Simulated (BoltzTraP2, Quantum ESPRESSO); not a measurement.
# Carriers in BN, part 2 of 4

Aim: where do the bands of BN have their extrema, how heavy are electrons and holes, and what Seebeck coefficient follows?

Quantum ESPRESSO 7.5; DFT LDA, scalar-relativistic, plane waves, PseudoDojo norm-conserving pseudopotentials.

So far, gap on the ground-state mesh (eV): step 2 (a first look on a coarse mesh) 4.41.

## 3. Ground state

The self-consistent density of the unstrained cell, on which its band runs build.

Contents of scf.in:

```
&control
   calculation = 'scf'
   prefix = 'x'
   outdir = './tmp'
   pseudo_dir = './pseudo'
   tprnfor = .true.
   tstress = .true.
/
&system
   ibrav = 0
   nat = 2
   ntyp = 2
   ecutwfc = 84.0
   occupations = 'fixed'
   nbnd = 6
/
&electrons
   conv_thr = 1.0d-12
   mixing_beta = 0.7
   electron_maxstep = 100
/
ATOMIC_SPECIES
 B      10.8100  B.upf
 N      14.0070  N.upf
CELL_PARAMETERS angstrom
     0.000000000    1.813001000    1.813001000
     1.813001000    0.000000000    1.813001000
     1.813001000    1.813001000    0.000000000
ATOMIC_POSITIONS crystal
 B      0.000000000   0.000000000   0.000000000
 N      0.250000000   0.250000000   0.250000000
K_POINTS automatic
 12 12 12 0 0 0
```

Command:

```sh
OMP_NUM_THREADS=1 mpirun -n 8 pw.x -nk 8 -in scf.in > scf.out
```

What it wrote:

```text
[banner, memory and clock lines left out]
Program PWSCF v.7.5

     Message from routine setup:
     using ibrav=0 with symmetry is DISCOURAGED, use correct ibrav instead

     G-vector sticks info

     bravais-lattice index     =            0
     lattice parameter (alat)  =       4.8452  a.u.
     unit-cell volume          =      80.4305 (a.u.)^3
     number of atoms/cell      =            2
     number of atomic types    =            2
     number of electrons       =         8.00
     number of Kohn-Sham states=            6
     kinetic-energy cutoff     =      84.0000  Ry
     charge density cutoff     =     336.0000  Ry
     scf convergence threshold =      1.0E-12
     mixing beta               =       0.7000
     number of iterations used =            8  plain     mixing
     Exchange-correlation= SLA  PW   NOGX NOGC
                           (   1   4   0   0   0   0   0)

     celldm(1)=   4.845202  celldm(2)=   0.000000  celldm(3)=   0.000000
     celldm(4)=   0.000000  celldm(5)=   0.000000  celldm(6)=   0.000000

     crystal axes: (cart. coord. in units of alat)
               a(1) = (   0.000000   0.707107   0.707107 )
               a(2) = (   0.707107   0.000000   0.707107 )
               a(3) = (   0.707107   0.707107   0.000000 )

     reciprocal axes: (cart. coord. in units 2 pi/alat)
               b(1) = ( -0.707107  0.707107  0.707107 )
               b(2) = (  0.707107 -0.707107  0.707107 )
               b(3) = (  0.707107  0.707107 -0.707107 )

     PseudoPot. # 1 for B  read from file:
     ./pseudo/B.upf
     Pseudo is Norm-conserving + core correction, Zval =  3.0
     Using radial grid of 1498 points,  4 beta functions with:
                l(1) =   0
                l(2) =   0
                l(3) =   1
                l(4) =   1

     PseudoPot. # 2 for N  read from file:
     ./pseudo/N.upf
     Pseudo is Norm-conserving + core correction, Zval =  5.0
     Using radial grid of 1058 points,  4 beta functions with:
                l(1) =   0
                l(2) =   0
                l(3) =   1
                l(4) =   1

     atomic species   valence    mass     pseudopotential
     B                 3.00    10.81000     B ( 1.00)
     N                 5.00    14.00700     N ( 1.00)

     24 Sym. Ops. (no inversion) found

   Cartesian axes

     site n.     atom                  positions (alat units)
         1        B      tau(   1) = (   0.0000000   0.0000000   0.0000000  )
         2        N      tau(   2) = (   0.3535534   0.3535534   0.3535534  )

     number of k points=    72
                       cart. coord. in units 2pi/alat
        k(    1) = (   0.0000000   0.0000000   0.0000000), wk =   0.0011574
        k(    2) = (   0.0589256   0.0589256  -0.0589256), wk =   0.0092593
        k(    3) = (   0.1178511   0.1178511  -0.1178511), wk =   0.0092593
        k(    4) = (   0.1767767   0.1767767  -0.1767767), wk =   0.0092593
        k(    5) = (   0.2357023   0.2357023  -0.2357023), wk =   0.0092593
        k(    6) = (   0.2946278   0.2946278  -0.2946278), wk =   0.0092593
        k(    7) = (  -0.3535534  -0.3535534   0.3535534), wk =   0.0046296
        k(    8) = (   0.1178511   0.0000000  -0.0000000), wk =   0.0069444
        k(    9) = (   0.1767767   0.0589256  -0.0589256), wk =   0.0277778
        k(   10) = (   0.2357023   0.1178511  -0.1178511), wk =   0.0277778
        k(   11) = (   0.2946278   0.1767767  -0.1767767), wk =   0.0277778
        k(   12) = (   0.3535534   0.2357023  -0.2357023), wk =   0.0277778
        k(   13) = (  -0.2946278  -0.4124790   0.4124790), wk =   0.0277778
        k(   14) = (  -0.2357023  -0.3535534   0.3535534), wk =   0.0277778
        k(   15) = (  -0.1767767  -0.2946278   0.2946278), wk =   0.0277778
        k(   16) = (  -0.1178511  -0.2357023   0.2357023), wk =   0.0277778
[...]
k(   65) = (  -0.2357023  -0.4714045   0.7071068), wk =   0.0277778
        k(   66) = (  -0.1767767  -0.4124790   0.6481812), wk =   0.0555556
        k(   67) = (  -0.1178511  -0.3535534   0.5892557), wk =   0.0277778
        k(   68) = (  -0.1178511  -0.4714045   0.7071068), wk =   0.0277778
        k(   69) = (  -0.0589256  -0.4124790   0.6481812), wk =   0.0555556
        k(   70) = (   0.0000000  -0.3535534   0.5892557), wk =   0.0277778
        k(   71) = (  -0.7071068   0.2357023   0.0000000), wk =   0.0138889
        k(   72) = (  -0.7071068   0.3535534   0.0000000), wk =   0.0069444

     Dense  grid:     8363 G-vectors     FFT dimensions: (  30,  30,  30)

     Initial potential from superposition of free atoms

     starting charge       7.9998, renormalised to       8.0000
     Starting wfcs are    8 randomized atomic wfcs

     per-process dynamical memory:     9.3 Mb

     Self-consistent Calculation

     iteration #  1     ecut=    84.00 Ry     beta= 0.70
     Davidson diagonalization with overlap
     ethr =  1.00E-02,  avg # of iterations =  3.2

     total energy              =     -26.78536941 Ry
     estimated scf accuracy    <       0.21558868 Ry

     iteration #  2     ecut=    84.00 Ry     beta= 0.70
     Davidson diagonalization with overlap
     ethr =  2.69E-03,  avg # of iterations =  2.1

     total energy              =     -26.83874842 Ry
     estimated scf accuracy    <       0.07001173 Ry

     iteration #  3     ecut=    84.00 Ry     beta= 0.70
     Davidson diagonalization with overlap
     ethr =  8.75E-04,  avg # of iterations =  1.3

     total energy              =     -26.84929509 Ry
     estimated scf accuracy    <       0.00118108 Ry

     iteration #  4     ecut=    84.00 Ry     beta= 0.70
     Davidson diagonalization with overlap
     ethr =  1.48E-05,  avg # of iterations =  6.7

     total energy              =     -26.85023051 Ry
     estimated scf accuracy    <       0.00131288 Ry

     iteration #  5     ecut=    84.00 Ry     beta= 0.70
     Davidson diagonalization with overlap
     ethr =  1.48E-05,  avg # of iterations =  2.1

     total energy              =     -26.85055398 Ry
     estimated scf accuracy    <       0.00001379 Ry

     iteration #  6     ecut=    84.00 Ry     beta= 0.70
     Davidson diagonalization with overlap
     ethr =  1.72E-07,  avg # of iterations =  4.3

     total energy              =     -26.85055917 Ry
     estimated scf accuracy    <       0.00000309 Ry

     iteration #  7     ecut=    84.00 Ry     beta= 0.70
     Davidson diagonalization with overlap
     ethr =  3.86E-08,  avg # of iterations =  1.7

     total energy              =     -26.85055940 Ry
     estimated scf accuracy    <       0.00000024 Ry

[...]
ethr =  6.24E-12,  avg # of iterations =  1.6

     total energy              =     -26.85055955 Ry
     estimated scf accuracy    <          1.0E-10 Ry

     iteration # 15     ecut=    84.00 Ry     beta= 0.70
     Davidson diagonalization with overlap
     ethr =  1.27E-12,  avg # of iterations =  3.3

     total energy              =     -26.85055955 Ry
     estimated scf accuracy    <          8.7E-11 Ry

     iteration # 16     ecut=    84.00 Ry     beta= 0.70
     Davidson diagonalization with overlap
     ethr =  1.09E-12,  avg # of iterations =  1.0

     total energy              =     -26.85055955 Ry
     estimated scf accuracy    <          2.7E-11 Ry

     iteration # 17     ecut=    84.00 Ry     beta= 0.70
     Davidson diagonalization with overlap
     ethr =  3.40E-13,  avg # of iterations =  2.0

     End of self-consistent calculation

          k = 0.0000 0.0000 0.0000 (  1037 PWs)   bands (ev):

    -9.1942  10.7637  10.7637  10.7637  19.4657  19.4657

          k = 0.0589 0.0589-0.0589 (  1028 PWs)   bands (ev):

    -9.0257   9.8666  10.5834  10.5834  19.7193  19.7359

          k = 0.1179 0.1179-0.1179 (  1025 PWs)   bands (ev):

    -8.5262   7.7947  10.1449  10.1449  20.0178  20.3639

          k = 0.1768 0.1768-0.1768 (  1041 PWs)   bands (ev):

    -7.7179   5.3517   9.6387   9.6387  20.3508  20.9674

          k = 0.2357 0.2357-0.2357 (  1044 PWs)   bands (ev):

    -6.6606   2.9749   9.2069   9.2069  20.6433  21.2853

          k = 0.2946 0.2946-0.2946 (  1038 PWs)   bands (ev):

    -5.5387   1.0136   8.9257   8.9257  20.8400  21.3558

          k =-0.3536-0.3536 0.3536 (  1056 PWs)   bands (ev):

    -4.9472   0.1354   8.8288   8.8288  20.9080  21.3523

          k = 0.1179 0.0000-0.0000 (  1014 PWs)   bands (ev):

    -8.9697  10.1887  10.2176  10.2176  19.1275  20.1903

          k = 0.1768 0.0589-0.0589 (  1029 PWs)   bands (ev):

    -8.5807   8.4981   9.6651  10.1118  19.1715  20.7710

          k = 0.2357 0.1179-0.1179 (  1037 PWs)   bands (ev):

    -7.8749   6.2013   9.1258   9.6994  19.6394  21.1920

          k = 0.2946 0.1768-0.1768 (  1048 PWs)   bands (ev):

    -6.8959   3.8235   8.7275   9.1684  20.1204  21.4851

          k = 0.3536 0.2357-0.2357 (  1046 PWs)   bands (ev):

    -5.7691   1.7139   8.5314   8.6768  20.4480  21.5937

          k =-0.2946-0.4125 0.4125 (  1049 PWs)   bands (ev):

    -4.9095   0.3903   8.3196   8.5556  20.7008  21.5815

          k =-0.2357-0.3536 0.3536 (  1045 PWs)   bands (ev):

    -5.1168   0.6915   8.1510   8.7898  20.9779  21.4853

          k =-0.1768-0.2946 0.2946 (  1045 PWs)   bands (ev):

    -6.1463   2.3644   8.1998   9.1993  21.1172  21.4025

          k =-0.1179-0.2357 0.2357 (  1050 PWs)   bands (ev):

    -7.2482   4.5984   8.4736   9.7196  20.8289  20.9808

          k =-0.0589-0.1768 0.1768 (  1030 PWs)   bands (ev):

[...]
k =-0.0000-0.1179 0.1179 (  1025 PWs)   bands (ev):

[...]
k = 0.2357 0.0000-0.0000 (  1022 PWs)   bands (ev):

[...]
k = 0.2946 0.0589-0.0589 (  1035 PWs)   bands (ev):

[...]
k = 0.3536 0.1179-0.1179 (  1044 PWs)   bands (ev):

[...]
k = 0.4125 0.1768-0.1768 (  1044 PWs)   bands (ev):

[...]
k =-0.2357-0.4714 0.4714 (  1051 PWs)   bands (ev):

[...]
k =-0.1768-0.4125 0.4125 (  1055 PWs)   bands (ev):

[...]
k =-0.1179-0.3536 0.3536 (  1051 PWs)   bands (ev):

[...]
k =-0.0589-0.2946 0.2946 (  1048 PWs)   bands (ev):

[...]
k = 0.0000-0.2357 0.2357 (  1041 PWs)   bands (ev):

[...]
k = 0.3536 0.0000 0.0000 (  1022 PWs)   bands (ev):

[...]
k = 0.4125 0.0589-0.0589 (  1039 PWs)   bands (ev):

[...]
k = 0.4714 0.1179-0.1179 (  1048 PWs)   bands (ev):

[...]
k =-0.1768-0.5303 0.5303 (  1051 PWs)   bands (ev):

[...]
k =-0.1179-0.4714 0.4714 (  1052 PWs)   bands (ev):

[...]
k =-0.0589-0.4125 0.4125 (  1054 PWs)   bands (ev):

[...]
k = 0.0000-0.3536 0.3536 (  1049 PWs)   bands (ev):

[...]
k = 0.4714 0.0000-0.0000 (  1030 PWs)   bands (ev):

[...]
k = 0.5303 0.0589-0.0589 (  1043 PWs)   bands (ev):

[...]
k =-0.1179-0.5893 0.5893 (  1046 PWs)   bands (ev):

[...]
k =-0.0589-0.5303 0.5303 (  1044 PWs)   bands (ev):

[...]
k = 0.5893 0.0000-0.0000 (  1042 PWs)   bands (ev):

[...]
k = 0.0000-0.5893 0.5893 (  1037 PWs)   bands (ev):

[...]
k =-0.7071 0.0000 0.0000 (  1034 PWs)   bands (ev):

[...]
k = 0.2357 0.1179 0.0000 (  1024 PWs)   bands (ev):

[...]
k = 0.2946 0.1768-0.0589 (  1042 PWs)   bands (ev):

[...]
k = 0.3536 0.2357-0.1179 (  1045 PWs)   bands (ev):

[...]
k = 0.3536 0.1179 0.0000 (  1040 PWs)   bands (ev):

[...]
k = 0.4125 0.1768-0.0589 (  1046 PWs)   bands (ev):

[...]
k = 0.0000-0.2357 0.3536 (  1049 PWs)   bands (ev):

[...]
k = 0.4714 0.1179-0.0000 (  1044 PWs)   bands (ev):

[...]
k =-0.1179-0.5893 0.7071 (  1049 PWs)   bands (ev):

[...]
k =-0.0589-0.5303 0.6482 (  1047 PWs)   bands (ev):

[...]
k =-0.0000-0.4714 0.5893 (  1054 PWs)   bands (ev):

[...]
k =-0.7071 0.1179-0.0000 (  1054 PWs)   bands (ev):

[...]
k =-0.2357-0.4714 0.7071 (  1044 PWs)   bands (ev):

[...]
k =-0.1768-0.4125 0.6482 (  1049 PWs)   bands (ev):

[...]
k =-0.1179-0.3536 0.5893 (  1054 PWs)   bands (ev):

[...]
k =-0.1179-0.4714 0.7071 (  1049 PWs)   bands (ev):

    -3.9238   2.8135   4.7628   5.5021  18.6962  22.7279

          k =-0.0589-0.4125 0.6482 (  1052 PWs)   bands (ev):

    -3.4429   2.7293   3.9280   5.2621  19.5572  23.6113

          k = 0.0000-0.3536 0.5893 (  1050 PWs)   bands (ev):

    -3.5898   2.7186   3.7508   5.7434  20.0996  23.0405

          k =-0.7071 0.2357 0.0000 (  1050 PWs)   bands (ev):

    -3.3427   2.6635   4.6031   4.6245  18.4303  22.6886

          k =-0.7071 0.3536 0.0000 (  1048 PWs)   bands (ev):

    -3.2554   3.2950   3.8072   4.2652  20.2034  23.9215

     highest occupied, lowest unoccupied level (ev):    10.7637   15.1703

!    total energy              =     -26.85055955 Ry
     estimated scf accuracy    <          9.7E-13 Ry

     The total energy is the sum of the following terms:
     one-electron contribution =       4.53463512 Ry
     hartree contribution      =       3.56265843 Ry
     xc contribution           =      -8.68699029 Ry
     ewald contribution        =     -26.26086280 Ry

     convergence has been achieved in  17 iterations

     Forces acting on atoms (cartesian axes, Ry/au):

     atom    1 type  1   force =    -0.00000000    0.00000000    0.00000000
     atom    2 type  2   force =    -0.00000000    0.00000000    0.00000000

     Total force =     0.000000     Total SCF correction =     0.000000

     Computing stress (Cartesian axis) and pressure

          total   stress  (Ry/bohr**3)                   (kbar)     P=     -138.99
  -0.00094486  -0.00000000   0.00000000         -138.99       -0.00        0.00
  -0.00000000  -0.00094486  -0.00000000           -0.00     -138.99       -0.00
  -0.00000000  -0.00000000  -0.00094486           -0.00       -0.00     -138.99

     XML data file, charge density, pseudopotentials, collected wavefunctions
```

Run time: 2.2 s. Hardware: 8 MPI ranks of Arm Neoverse V2, shared host; peak memory 0.08 GiB; 17 s of CPU time.

This step gave:

* free energy: -365.3205 eV
* energy per atom: -182.6602 eV
* pressure: -13.90 GPa
* gap on the ground-state mesh: 4.407 eV

At this level the gap is 4.41 eV on the k-mesh of the self-consistent run, which can miss the band edges.

(Continued in part 3 of 4.)

[Launcher and loader lines and one remark on files are left out of these logs.]

[Logs are printed without paths, hosts, clocks, repeated set-up lines and the standing remarks that a program may print on its own settings, such as how far it seeks lower states.]

[Hosts, paths, dates, database ids (printed as entryN), source tags and the programs' standing remarks are cut or masked in the printed files.]
